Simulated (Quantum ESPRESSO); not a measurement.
# Bands by layer and vacuum level of trilayer T-TiS2, part 2 of 5

Aim: the bands that angle-resolved photoemission would see on trilayer T-TiS2, and the vacuum level.

Quantum ESPRESSO 7.5; DFT, PBEsol, plane waves, ultrasoft GBRV pseudopotentials, scalar-relativistic.

So far. Step 2 (Projected DOS and spectra): The DOS rests on a finite mesh, so a small value at the Fermi level is uncertain. At the Fermi level the DOS is 0.52 states/eV a cell, and on the broadened curves Ti 3d holds 47 % of the total there.

### Step 3. Relaxing the atoms

System of this step: TiS2. The cell holds 9 atoms: 6 S and 3 Ti. Cell: a = 3.412 Å, b = 3.412 Å, c = 29.238 Å, α = 90.0°, β = 90.0°, γ = 120.0°. It derives from TiS2. How the cell was made: sheets cut from a layered crystal; 3 sheets. Regions: L1, 1 atom (1 S); L2, 1 atom (1 Ti); L3, 1 atom (1 S); mid, 1 atom (1 Ti); rest, 5 atoms (4 S and 1 Ti). Vacuum lies along c.

Levels and vacuum steps follow bond lengths, so the atoms are relaxed first. A dispersion term is on, which sets the spacing of the sheets.

File relax.in:

```
&control
  calculation = 'relax'
  prefix = 'pes'
  outdir = './tmp'
  pseudo_dir = './pp'
  tprnfor = .true.
  nstep = 45
  forc_conv_thr = 0.00117
/
&system
  ibrav = 0
  nat = 9
  ntyp = 2
  ecutwfc = 40.0
  ecutrho = 200.0
  occupations = 'smearing'
  nbnd = 45
  smearing = 'fd'
  degauss = 0.00147
  vdw_corr = 'dft-d3'
  dftd3_version = 4
/
&electrons
  conv_thr = 5.4e-08
  mixing_beta = 0.3
  electron_maxstep = 120
  mixing_mode = 'local-TF'
/
&ions
/
ATOMIC_SPECIES
S 32.0600 s_pbesol_v1.4.uspp.F.UPF
Ti 47.8670 ti_pbesol_v1.4.uspp.F.UPF
CELL_PARAMETERS angstrom
 3.412000000 0.000000000 0.000000000
 -1.706000000 2.954878678 0.000000000
 0.000000000 0.000000000 29.237500000
ATOMIC_POSITIONS crystal
S 0.333333333 0.666666667 0.743480120
Ti 0.000000000 0.000000000 0.694784096
S 0.666666667 0.333333333 0.646088072
S 0.333333333 0.666666667 0.548696024
Ti 0.000000000 0.000000000 0.500000000
S 0.666666667 0.333333333 0.451303976
S 0.333333333 0.666666667 0.353911928
Ti 0.000000000 0.000000000 0.305215904
S 0.666666667 0.333333333 0.256519880
K_POINTS automatic
6 6 1 0 0 0
```

Command:

```bash
$ OMP_NUM_THREADS=1 mpirun -n 4 pw.x -nk 4 -in relax.in > relax.out
```

Log:

```text
[banner, memory and clock lines left out]
Program PWSCF v.7.5 starts

          URL

     Message from routine setup:
     using ibrav=0 with symmetry is DISCOURAGED, use correct ibrav instead

     G-vector sticks info

     bravais-lattice index     =            0
     lattice parameter (alat)  =       6.4477  a.u.
     unit-cell volume          =    1989.2323 (a.u.)^3
     number of atoms/cell      =            9
     number of atomic types    =            2
     number of electrons       =        72.00
     number of Kohn-Sham states=           45
     kinetic-energy cutoff     =      40.0000  Ry
     charge density cutoff     =     200.0000  Ry
     scf convergence threshold =      5.4E-08
     mixing beta               =       0.3000
     number of iterations used =            8  local-TF  mixing
     energy convergence thresh.=      1.0E-04
     force convergence thresh. =      1.2E-03
     Exchange-correlation= SLA  PW   PSX  PSC
                           (   1   4  10   8   0   0   0)
     nstep                     =           45

     celldm(1)=   6.447746  celldm(2)=   0.000000  celldm(3)=   0.000000
     celldm(4)=   0.000000  celldm(5)=   0.000000  celldm(6)=   0.000000

     crystal axes: (cart. coord. in units of alat)
               a(1) = (   1.000000   0.000000   0.000000 )
               a(2) = (  -0.500000   0.866025   0.000000 )
               a(3) = (   0.000000   0.000000   8.569021 )

     reciprocal axes: (cart. coord. in units 2 pi/alat)
               b(1) = (  1.000000  0.577350 -0.000000 )
               b(2) = (  0.000000  1.154701  0.000000 )
               b(3) = (  0.000000 -0.000000  0.116699 )

     PseudoPot. # 1 for S  read from file:
     ./pp/s_pbesol_v1.4.uspp.F.UPF
     Pseudo is Ultrasoft + core correction, Zval =  6.0
     Generated by new atomic code, or converted to UPF format
     Using radial grid of  907 points,  6 beta functions with:
                l(1) =   0
                l(2) =   0
                l(3) =   1
                l(4) =   1
                l(5) =   2
                l(6) =   2
     Q(r) pseudized with  8 coefficients,  rinner =    1.300   1.300   1.300
                                                       1.300   1.300

     PseudoPot. # 2 for Ti read from file:
     ./pp/ti_pbesol_v1.4.uspp.F.UPF
     Pseudo is Ultrasoft + core correction, Zval = 12.0
     Generated by new atomic code, or converted to UPF format
     Using radial grid of  851 points,  6 beta functions with:
                l(1) =   0
                l(2) =   0
                l(3) =   1
                l(4) =   1
                l(5) =   2
                l(6) =   2
     Q(r) pseudized with  6 coefficients,  rinner =    1.000   1.000   1.000
                                                       1.000   1.000

     atomic species   valence    mass     pseudopotential
     S                 6.00    32.06000     S ( 1.00)
     Ti               12.00    47.86700     Ti( 1.00)

     12 Sym. Ops., with inversion, found

   Cartesian axes

     site n.     atom                  positions (alat units)
         1        S      tau(   1) = (  -0.0000000   0.5773503   6.3708968  )
         2        Ti     tau(   2) = (   0.0000000   0.0000000   5.9536196  )
         3        S      tau(   3) = (   0.5000000   0.2886751   5.5363423  )
         4        S      tau(   4) = (  -0.0000000   0.5773503   4.7017878  )
         5        Ti     tau(   5) = (   0.0000000   0.0000000   4.2845106  )
         6        S      tau(   6) = (   0.5000000   0.2886751   3.8672333  )
         7        S      tau(   7) = (  -0.0000000   0.5773503   3.0326788  )
         8        Ti     tau(   8) = (   0.0000000   0.0000000   2.6154015  )
         9        S      tau(   9) = (   0.5000000   0.2886751   2.1981243  )

     DFT-D3 Dispersion Correction (3-body terms):
       Reference C6 values for interpolation:

         atom   Coordination number   C6
         S          0.000           268.01
         S          0.995           261.99
         S          1.990           251.62
         Ti         0.000          2723.84
         Ti         1.830           604.00
         Ti         3.868           643.18

       Values used:

         atom   Coordination number  R0_AB[au]  C6      C8
         S          3.289            3.128    251.62  12327.25
         Ti         7.878            3.557    643.18  76289.64
         S          3.398            3.128    251.62  12327.25
         S          3.399            3.128    251.62  12327.25
         Ti         7.893            3.557    643.18  76289.64
         S          3.399            3.128    251.62  12327.25
         S          3.398            3.128    251.62  12327.25
         Ti         7.878            3.557    643.18  76289.64
         S          3.289            3.128    251.62  12327.25

         Molecular C6 ( Ry / a.u.^6 ) =     29088.85

     number of k points=     7  Fermi-Dirac smearing, width (Ry)=  0.0015
                       cart. coord. in units 2pi/alat
        k(    1) = (   0.0000000   0.0000000   0.0000000), wk =   0.0555556
        k(    2) = (   0.0000000   0.1924501   0.0000000), wk =   0.3333333
        k(    3) = (   0.0000000   0.3849002   0.0000000), wk =   0.3333333
        k(    4) = (   0.0000000  -0.5773503   0.0000000), wk =   0.1666667
        k(    5) = (   0.1666667   0.2886751   0.0000000), wk =   0.3333333
        k(    6) = (   0.1666667   0.4811252   0.0000000), wk =   0.6666667
        k(    7) = (   0.3333333   0.5773503   0.0000000), wk =   0.1111111

     Dense  grid:    95235 G-vectors     FFT dimensions: (  30,  30, 250)

     Smooth grid:    67825 G-vectors     FFT dimensions: (  25,  25, 225)

     Check: negative core charge=   -0.000002

     Initial potential from superposition of free atoms

     starting charge      68.9997, renormalised to      72.0000

     negative rho (up, down):  7.241E-03 0.000E+00
     Starting wfcs are   54 randomized atomic wfcs

     per-process dynamical memory:    89.9 Mb

     Self-consistent Calculation

     iteration #  1     ecut=    40.00 Ry     beta= 0.30
     Davidson diagonalization with overlap
     ethr =  1.00E-02,  avg # of iterations =  2.3

     Threshold (ethr) on eigenvalues was too large:
     Diagonalizing with lowered threshold

     Davidson diagonalization with overlap
     ethr =  6.86E-04,  avg # of iterations =  2.0

     negative rho (up, down):  5.967E-03 0.000E+00

     total energy              =    -502.68019376 Ry
     estimated scf accuracy    <       0.61926129 Ry

     iteration #  2     ecut=    40.00 Ry     beta= 0.30
[...]
the Fermi energy is     2.1020 ev

!    total energy              =    -502.56319377 Ry
[...]
smearing contrib. (-TS)   =      -0.00032852 Ry
     internal energy E=F+TS    =    -502.56286525 Ry

     The total energy is F=E-TS. E is the sum of the following terms:
     one-electron contribution =   -3494.57046433 Ry
     hartree contribution      =    1756.19022787 Ry
     xc contribution           =    -103.71432812 Ry
     ewald contribution        =    1339.71401745 Ry
     DFT-D3 Dispersion         =      -0.18231812 Ry

     convergence has been achieved in  18 iterations

[...]
Forces acting on atoms (cartesian axes, Ry/au):

[...]
Total force =     0.012392     Total SCF correction =     0.000163
     Energy error            =      6.7E-04 Ry
     Gradient error          =      5.9E-03 Ry/Bohr

     number of scf cycles    =  12
     number of bfgs steps    =  11

     energy             old  =    -502.5625204518 Ry
     energy             new  =    -502.5631937740 Ry

     CASE: energy            _new < energy            _old

     new trust radius        =       0.0914563705 bohr
     new conv_thr            =       0.0000000027 Ry

ATOMIC_POSITIONS (crystal)
[...]
S                0.3333333330        0.6666666670        0.5476006863
Ti               0.0000000000       -0.0000000000        0.5000000000
S                0.6666666670        0.3333333330        0.4523993137
S                0.3333333330        0.6666666670        0.3572920629
Ti              -0.0000000000       -0.0000000000        0.3098562811
S                0.6666666670        0.3333333330        0.2625660920

     XML data file
     NEW-OLD atomic charge density approx. for the potential

     Check: negative core charge=   -0.000002

[...]
per-process dynamical memory:   126.8 Mb

     Self-consistent Calculation

[...]
total energy              =    -502.56415159 Ry
[...]
iteration # 12     ecut=    40.00 Ry     beta= 0.30
     Davidson diagonalization with overlap
     ethr =  9.71E-08,  avg # of iterations =  1.3

[...]
total energy              =    -502.56414901 Ry
     estimated scf accuracy    <       0.00005790 Ry

     iteration # 13     ecut=    40.00 Ry     beta= 0.30
     Davidson diagonalization with overlap
     ethr =  8.04E-08,  avg # of iterations =  3.0

     negative rho (up, down):  6.558E-03 0.000E+00

     total energy              =    -502.56415335 Ry
     estimated scf accuracy    <       0.00000811 Ry

     iteration # 14     ecut=    40.00 Ry     beta= 0.30
     Davidson diagonalization with overlap
     ethr =  1.13E-08,  avg # of iterations =  2.6

     negative rho (up, down):  6.664E-03 0.000E+00

     total energy              =    -502.56415441 Ry
     estimated scf accuracy    <       0.00000073 Ry

     iteration # 15     ecut=    40.00 Ry     beta= 0.30
     Davidson diagonalization with overlap
     ethr =  1.01E-09,  avg # of iterations =  4.3

     negative rho (up, down):  6.696E-03 0.000E+00

     total energy              =    -502.56415442 Ry
     estimated scf accuracy    <       0.00000144 Ry

     iteration # 16     ecut=    40.00 Ry     beta= 0.30
     Davidson diagonalization with overlap
     ethr =  1.01E-09,  avg # of iterations =  2.0

     negative rho (up, down):  6.714E-03 0.000E+00

     total energy              =    -502.56415449 Ry
     estimated scf accuracy    <       0.00000006 Ry

     iteration # 17     ecut=    40.00 Ry     beta= 0.30
     Davidson diagonalization with overlap
     ethr =  8.78E-11,  avg # of iterations =  4.1

     negative rho (up, down):  6.727E-03 0.000E+00

     total energy              =    -502.56415449 Ry
     estimated scf accuracy    <       0.00000002 Ry

     iteration # 18     ecut=    40.00 Ry     beta= 0.30
     Davidson diagonalization with overlap
     ethr =  3.24E-11,  avg # of iterations =  1.4

     negative rho (up, down):  6.733E-03 0.000E+00

     total energy              =    -502.56415448 Ry
     estimated scf accuracy    <       0.00000001 Ry

     iteration # 19     ecut=    40.00 Ry     beta= 0.30
     Davidson diagonalization with overlap
     ethr =  1.66E-11,  avg # of iterations =  2.6

     negative rho (up, down):  6.734E-03 0.000E+00

     End of self-consistent calculation

          k = 0.0000 0.0000 0.0000 (  8607 PWs)   bands (ev):

[...]
2.5288   2.5288   3.1334   3.4091   3.6084

          k = 0.0000 0.1925 0.0000 (  8535 PWs)   bands (ev):

[...]
3.3335   3.3633   3.5266   3.7548   4.0229

          k = 0.0000 0.3849 0.0000 (  8501 PWs)   bands (ev):

[...]
3.6069   3.6506   3.8245   3.9359   4.0983

          k = 0.0000-0.5774 0.0000 (  8446 PWs)   bands (ev):

[...]
3.5634   3.5922   3.9302   3.9341   3.9714

          k = 0.1667 0.2887 0.0000 (  8521 PWs)   bands (ev):

[...]
3.4365   3.5809   3.8610   3.9628   4.0558

          k = 0.1667 0.4811 0.0000 (  8457 PWs)   bands (ev):

[...]
-9.8178  -9.7755  -2.8735  -2.7979  -2.7479  -2.3740  -2.1490  -1.9265
    -1.0837  -0.9848  -0.9392  -0.8659  -0.7179  -0.6585  -0.4412  -0.3510
    -0.1808   0.0744   0.2817   0.4926   2.7572   2.8663   2.9766   3.5435
     3.6171   3.6852   3.7918   3.8165   3.9024

          k = 0.3333 0.5774 0.0000 (  8484 PWs)   bands (ev):

   -55.2872 -55.2872 -55.2555 -31.6874 -31.6874 -31.6874 -31.6874 -31.6582
   -31.6582 -31.6226 -31.6226 -31.5868  -9.8307  -9.8307  -9.8079  -9.8079
    -9.7524  -9.7524  -2.4075  -2.4075  -2.2671  -2.2671  -2.2624  -2.1101
    -2.1101  -2.0861  -1.8766  -0.8516  -0.5463  -0.5024  -0.5024  -0.2992
    -0.2992  -0.2987  -0.1234  -0.1234   3.1291   3.1329   3.1733   3.6071
     3.6071   3.7215   3.7215   3.8506   3.8506

     the Fermi energy is     2.1043 ev

!    total energy              =    -502.56415448 Ry
     estimated scf accuracy    <          6.6E-10 Ry
     smearing contrib. (-TS)   =      -0.00031980 Ry
     internal energy E=F+TS    =    -502.56383469 Ry

     The total energy is F=E-TS. E is the sum of the following terms:
     one-electron contribution =   -3554.42446910 Ry
     hartree contribution      =    1786.12232800 Ry
     xc contribution           =    -103.72867645 Ry
     ewald contribution        =    1369.65043496 Ry
     DFT-D3 Dispersion         =      -0.18345210 Ry

     convergence has been achieved in  19 iterations

     negative rho (up, down):  6.734E-03 0.000E+00

     Forces acting on atoms (cartesian axes, Ry/au):

[...]
atom    2 type  2   force =     0.00000000   -0.00000000   -0.00478093
     atom    3 type  1   force =     0.00000000    0.00000000   -0.00624737
     atom    4 type  1   force =     0.00000000   -0.00000000    0.00386012
     atom    5 type  2   force =     0.00000000    0.00000000    0.00000000
     atom    6 type  1   force =    -0.00000000   -0.00000000   -0.00386012
     atom    7 type  1   force =     0.00000000    0.00000000    0.00624737
     atom    8 type  2   force =     0.00000000    0.00000000    0.00478093
     atom    9 type  1   force =     0.00000000    0.00000000   -0.00506856

     Total force =     0.014316     Total SCF correction =     0.000062
     Energy error            =      9.6E-04 Ry
     Gradient error          =      6.2E-03 Ry/Bohr

     number of scf cycles    =  13
     number of bfgs steps    =  12

     energy             old  =    -502.5631937740 Ry
     energy             new  =    -502.5641544837 Ry

     CASE: energy            _new < energy            _old

     new trust radius        =       0.1371845558 bohr
     new conv_thr            =       0.0000000029 Ry

ATOMIC_POSITIONS (crystal)
S                0.3333333330        0.6666666670        0.7349509686
Ti               0.0000000000        0.0000000000        0.6878039739
S                0.6666666670
```

Elapsed: 13 min, on 4 MPI ranks of Arm Neoverse V1, shared host.

Step by step:

| step | energy less that of the first step (eV) | largest force (eV/Å) |
| --- | --- | --- |
| 1 | 0.0000 | 0.3295 |
| 2 | -0.0090 | 0.2724 |
| 3 | -0.0160 | 0.2108 |
| 4 | -0.0219 | 0.1219 |
| 5 | -0.0239 | 0.0955 |
| 6 | -0.0246 | 0.1088 |
| 7 | -0.0256 | 0.1171 |
| 8 | -0.0273 | 0.1246 |
| 9 | -0.0300 | 0.1315 |
| 10 | -0.0340 | 0.1378 |
| 11 | -0.0402 | 0.1437 |
| 12 | -0.0493 | 0.1520 |
| 13 | -0.0624 | 0.1606 |
| 14 | -0.0796 | 0.1656 |
| 15 | -0.0965 | 0.2034 |
| 16 | -0.1012 | 0.1866 |
| 17 | -0.1030 | 0.1382 |
| 18 | -0.1044 | 0.0857 |
| 19 | -0.1053 | 0.0194 |

The atoms that moved most (Å):

```
atom     dx     dy      dz  length
  S9  0.000  0.000   0.401   0.401
  S1  0.000  0.000  -0.401   0.401
 Ti2  0.000  0.000  -0.370   0.370
 Ti8  0.000  0.000   0.370   0.370
  S7  0.000  0.000   0.335   0.335
  S3  0.000  0.000  -0.335   0.335
  S6  0.000  0.000   0.034   0.034
  S4  0.000  0.000  -0.034   0.034
```

This step gave:

* free energy: -6837.7765 eV
* Fermi energy: 2.100 eV

The relaxation ends 12 meV an atom lower, with a largest force of 0.019 eV/Å.

[end of part 2 of 5]

[Logs are printed without paths, hosts, clocks, repeated set-up lines and the standing remarks that a program may print on its own settings, such as how far it seeks lower states.]

[Hosts, paths, dates, database ids (printed as entryN), source tags and the programs' standing remarks are cut or masked in the printed files.]

[Maps of the electrostatic potential energy from the unnamed code leave out the sawtooth potential of an applied field or a dipole correction, so their vacuum need not be flat; work functions include it.]
